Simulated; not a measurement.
# Starting-point dependence of the GW gap of CaSnO3 (R-3), part 2 of 2

How much of the starting functional survives in the G0W0 gap of CaSnO3 (R-3)?

G0W0 on several functionals, plane waves, PAW. Known limits of the many-body steps: not at the basis limit; no spin-orbit coupling.

So far. Step 2 (G0W0 on LDA): The gap on the mesh goes from 3.27 eV to 5.18 eV, a correction of +1.92 eV. Between the two edge states, bare exchange in place of the xc potential would open the gap by 9.77 eV, and correlation takes back 7.87 eV.

In doubt: masses and optical values from hybrid runs of this build are listed as unsure (steps 3, 4), which bears on the screening that GW takes from such a start.

### Step 3. G0W0 on HSE06

The same correction from a different start measures what one shot leaves open.

This step: G0W0 on HSE06, plane waves, PAW.

Contents of input.yaml:

```yaml
crystal:
  lattice:
    - [2.7435189152, 1.5839713842, 5.0955018022]
    - [-2.7435189152, 1.5839713842, 5.0955018022]
    - [0.0, -3.1679427685, 5.0955018022]
  atoms:
    - { symbol: Ca, position: [0.633, 0.633, 0.633] }
    - { symbol: Ca, position: [0.367, 0.367, 0.367] }
    - { symbol: Sn, position: [0.8447, 0.8447, 0.8447] }
    - { symbol: Sn, position: [0.1553, 0.1553, 0.1553] }
    - { symbol: O, position: [0.8, 0.04, 0.447] }
    - { symbol: O, position: [0.04, 0.447, 0.8] }
    - { symbol: O, position: [0.447, 0.8, 0.04] }
    - { symbol: O, position: [0.2, 0.96, 0.553] }
    - { symbol: O, position: [0.96, 0.553, 0.2] }
    - { symbol: O, position: [0.553, 0.2, 0.96] }
kpoints:
  mp_grid: { grid: [4, 4, 4] }
hamiltonian:
  xc: hse06
scf:
  occupations: { method: fixed }
gw:
  n_empty_bands: 853
  ecut_chi: 200.0
  qp_bands: [v3, c3]
  qp_kpoints: band_edges
  screening: { model: contour_deformation }
```

The run is started by

```console
> dft run input.yaml --threads 3 --pin off --max-ram 64512MiB --backend cuda --events-out ev --progress --plain --runs-dir out --devices 1 --max-vram 24GiB  # rebuilt from the run's record
```

Numbers of over 12 decimals in the logs are rounded to 6 here.

Log:

```text
GPUs: using 1 of 1 available (devices: 1).
[...]
davidson cushion auto → on  (no smearing: the cushion is to keep the highest requested band from converging to the state above it; pin scf.eigensolver.cushion to override)
[...]
GPU FFT provider: cuFFT
GPU libraries: cuBLAS 13.8.2, cuFFT 12.4.0, cuSOLVER 12.3.4
Crystal: 10 atoms, lattice volume = 132.860 Å³
Basis set: ecut = 420 eV, 2579 PW (Γ)
Bands: 52, of which v1, the nominal top of the filled ones, is band 42 counted from 1 (41 counted from 0)
Symmetry: 6 space group operations
[...]
k-points: 14 of 64
[...]
GPU buffer pool allocated for 91125 grid points (all kernels)
[...]
SCF iter   1: F=—  HF=-19093.727714 eV  |F-HF|=—  |Δ(HF+E_count)|=         —  Δρ=1.25e-3  dr2=1.02e-3  ethr=1.77e-3  ⟨swp⟩=2.0  Hψ=5670  notcnv=0
[...]
SCF iter   2: F=-19093.729667 eV  HF=-19093.729298 eV  |F-HF|=3.69e-4  |Δ(HF+E_count)|=   1.58e-3  Δρ=6.57e-4  dr2=2.66e-4  ethr=1.21e-6  ⟨swp⟩=4.4  Hψ=2569  notcnv=0  defer=1
SCF 1 stopped early in 2 iterations: F = -19093.729667 eV  dr2 = 2.66e-4
[...]
GPU FFT provider: cuFFT
GPU libraries: cuBLAS 13.8.2, cuFFT 12.4.0, cuSOLVER 12.3.4
[...]
GPU buffer pool allocated for 91125 grid points (all kernels)
[...]
Frozen-core exchange: fock
[...]
Internal energy: -19102.717603 eV  (E = F + TS)
E sigma→0 (E₀):  -19102.717603 eV
Fermi energy:    6.584002 eV
[...]
--- Band table (eV; the first three rows and the last of 14) ---
  k-point 0: bands = [... 38 lower, 6.2278, 6.2378, 6.2915, 6.2915, 11.6223, 15.1802, 15.4513, 15.4513, ... 1 higher]
  k-point 1: bands = [... 38 lower, 6.2380, 6.2739, 6.3730, 6.5107, 12.6948, 14.8962, 15.1314, 15.2707, ... 1 higher]
  k-point 2: bands = [... 38 lower, 6.3184, 6.3496, 6.3691, 6.3710, 14.1140, 14.7261, 15.1608, 15.2089, ... 1 higher]
  k-point 13: bands = [... 38 lower, 6.3971, 6.3971, 6.3980, 6.3980, 13.1334, 14.8588, 15.6716, 15.6716, ... 1 higher]
  guard bands above this table: 5 of the run's 52 bands. The solve was not asked for them (output.publish_guard_bands: true or output.eigenvalues: true publishes all)
[...]
0    40      6.2378   -25.9775     3.8288   -21.7093  0.7957     5.7968     5.7984  root
     0    41      6.2915   -26.0951     3.7053   -21.9157  0.7984     5.8154     5.8173  root
     0    42      6.2915   -26.0951     3.7053   -21.9157  0.7984     5.8154     5.8173  root
     0    43     11.6223   -10.5696    -3.5077   -14.5717  0.8581    12.1177    12.1166  root
     0    44     15.1802    -7.1232    -4.3361   -12.5827  0.8512    16.3131    16.3037  root
     0    45     15.4513    -7.9189    -4.5115   -13.6936  0.8473    16.7268    16.7145  root
     1    40      6.2739   -26.1329     3.8050   -21.8604  0.7974     5.8044     5.8063  root
     1    41      6.3730   -26.1769     3.7130   -22.0036  0.7978     5.9108     5.9126  root
[...]
13    42      6.3980   -26.4898     3.6969   -22.3429  0.7983     5.9464     5.9481  root
    13    43     13.1334   -12.7579    -3.7850   -17.2581  0.8453    13.8512    13.8487  root
    13    44     14.8588    -9.5171    -3.7355   -13.8222  0.8491    15.4302    15.4284  root
    13    45     15.6716    -7.9690    -4.5981   -13.9072  0.8451    17.0264    17.0117  root
[key lines of the parts left out:]
Free energy (F): -19102.717603 eV
```

The job ended after 4.7 min (1 × NVIDIA H100 80GB HBM3 (shared by 3 runs) with 3 threads of AMD EPYC 7R13 (Zen 3), shared host; peak memory 4.2 GiB).

This step gave:

```
bands summed                                 : 895
RPA ε∞ on this mesh (eigenvalues)            : 2.758, 3.019, 3.019
plane waves in the screening matrix          : 851
q-points in the mesh                         : 64
G0W0 gap on the mesh                         : 5.981 eV
k of the valence top                         : 0, 0.25, 0.25
k of the conduction bottom                   : 0, 0, 0
starting gap on the mesh                     : 5.038 eV
Z at the valence top                         : 0.7981
Z at the conduction bottom                   : 0.8581
least direct G0W0 gap on the computed points : 6.299 eV
```

Against the run with 4×4×4 mesh, 853 empty bands, screening to 200 eV on LDA, the gap moves by +0.80 eV, while the start moved by +1.77 eV.

### Step 4. G0W0 on PBE0

This step: G0W0 on PBE0, plane waves, PAW.

Changes to input.yaml since step 3:

```diff
@@ -19,3 +19,3 @@
 hamiltonian:
-  xc: hse06
+  xc: pbe0
 scf:
```

Log:

```text
GPUs: using 1 of 1 available (devices: 1).
[...]
GPU FFT provider: cuFFT
GPU libraries: cuBLAS 13.8.2, cuFFT 12.4.0, cuSOLVER 12.3.4
Crystal: 10 atoms, lattice volume = 132.860 Å³
Basis set: ecut = 420 eV, 2579 PW (Γ)
Bands: 52, of which v1, the nominal top of the filled ones, is band 42 counted from 1 (41 counted from 0)
Symmetry: 6 space group operations
[...]
k-points: 14 of 64
[...]
1    40      5.8705   -26.1382     3.6685   -22.2688  0.8075     5.6694     5.6697  root
     1    41      5.9710   -26.1890     3.5727   -22.4247  0.8078     5.7791     5.7794  root
[...]
13    42      5.9996   -26.4980     3.5616   -22.7526  0.8083     5.8154     5.8157  root
    13    43     13.4922   -12.7351    -3.7020   -16.8767  0.8532    13.9327    13.9319  root
    13    44     15.2147    -9.4890    -3.6399   -13.4354  0.8571    15.5217    15.5211  root
    13    45     16.0529    -7.2955    -4.0567   -12.0889  0.8574    16.7931    16.7897  root
[key lines of the parts left out:]
Free energy (F): -19102.264614 eV
Fermi energy:    6.183217 eV
```

Wall time 3.3 min (1 × NVIDIA H100 80GB HBM3 (shared by 3 runs) with 3 threads); peak memory 4.2 GiB.

Numbers from this step:

| Quantity | Value |
| --- | --- |
| bands summed | 895 |
| RPA ε∞ on this mesh (eigenvalues) | 2.659, 2.897, 2.897 |
| plane waves in the screening matrix | 851 |
| G0W0 gap on the mesh | 6.189 eV |
| k of the valence top | 0, 0.25, 0.25 |
| k of the conduction bottom | 0, 0, 0 |
| starting gap on the mesh | 5.767 eV |
| least direct G0W0 gap on the computed points | 6.508 eV |

Against the run with 4×4×4 mesh, 853 empty bands, screening to 200 eV on HSE06, the gap moves by +0.21 eV, while the start moved by +0.73 eV.

### Step 5. The starts together

All on the 4×4×4 mesh with 853 empty bands and screening to 200 eV. Times are wall times on 1 × NVIDIA H100 80GB HBM3 (shared by 3 runs) with 3 threads of AMD EPYC 7R13 (Zen 3), shared host, good to a factor of about two.

| start | starting gap (eV) | shift (eV) | G0W0 gap (eV) | RPA ε∞ (harmonic mean) | Z (valence, conduction) | time |
| --- | --- | --- | --- | --- | --- | --- |
| LDA | 3.27 | +1.92 | 5.18 | 3.65 | 0.76, 0.83 | 86 s |
| HSE06 | 5.04 | +0.94 | 5.98 | 2.93 | 0.80, 0.86 | 4.7 min |
| PBE0 | 5.77 | +0.42 | 6.19 | 2.81 | 0.81, 0.87 | 3.3 min |

The parts of the quasiparticle energy at the two band edges (eV; QP = start + Σx + Σc − Vxc):

| run | edge | start | Σx | Σc | Vxc | Z | QP |
| --- | --- | --- | --- | --- | --- | --- | --- |
| LDA | valence top | 7.34 | -26.34 | 4.24 | -21.14 | 0.76 | 6.38 |
| LDA | conduction bottom | 10.62 | -11.43 | -3.63 | -16.00 | 0.83 | 11.56 |
| HSE06 | valence top | 6.58 | -26.51 | 3.74 | -22.32 | 0.80 | 6.14 |
| HSE06 | conduction bottom | 11.62 | -10.57 | -3.51 | -14.57 | 0.86 | 12.12 |
| PBE0 | valence top | 6.18 | -26.51 | 3.61 | -22.73 | 0.81 | 6.00 |
| PBE0 | conduction bottom | 11.95 | -10.55 | -3.43 | -14.22 | 0.87 | 12.19 |

For a hybrid start, Vxc holds its share of exact exchange.

### Step 6. Summary of results

* G0W0@LDA: 5.18 eV (start 3.27 eV)
* G0W0@HSE06: 5.98 eV (start 5.04 eV)
* G0W0@PBE0: 6.19 eV (start 5.77 eV)
* known limits: not at the basis limit; no spin-orbit coupling

**Reading.** The starting gaps span 2.50 eV and the G0W0 gaps 1.00 eV. Between LDA and PBE0, 1.00 eV of the 2.50 eV survives, 40 %. PBE0 screens less than LDA (ε∞ 2.81 against 3.65). Of the 1.00 eV by which its G0W0 gap is higher, the correlation part gives +0.82 eV, and exchange with the one-particle terms, which follow the orbitals, +0.18 eV. The smallest correction, +0.42 eV, is on PBE0, the start nearest to reproducing itself. Bands and cutoff are finite, so the gap is not at the basis limit. The miss can reach some tenths of an eV and take either sign; the mesh is an error of its own. The many-body steps are scalar-relativistic: spin-orbit coupling is not in them.

[Paths, hosts, dates, memory and timing lines, banners, echoed tables and standing remarks are left out of the program output.]

[Logs are printed without paths, hosts, clocks, repeated set-up lines and the standing remarks that a program may print on its own settings, such as how far it seeks lower states.]

[Runs of the session that timed out or met a known fault of the program may be left out.]

[Cells called generated may have been cut or substituted from an entry of the Crystallography Open Database or the Materials Project.]

[Hosts, paths, dates, database ids (printed as entryN), source tags and the programs' standing remarks are cut or masked in the printed files.]
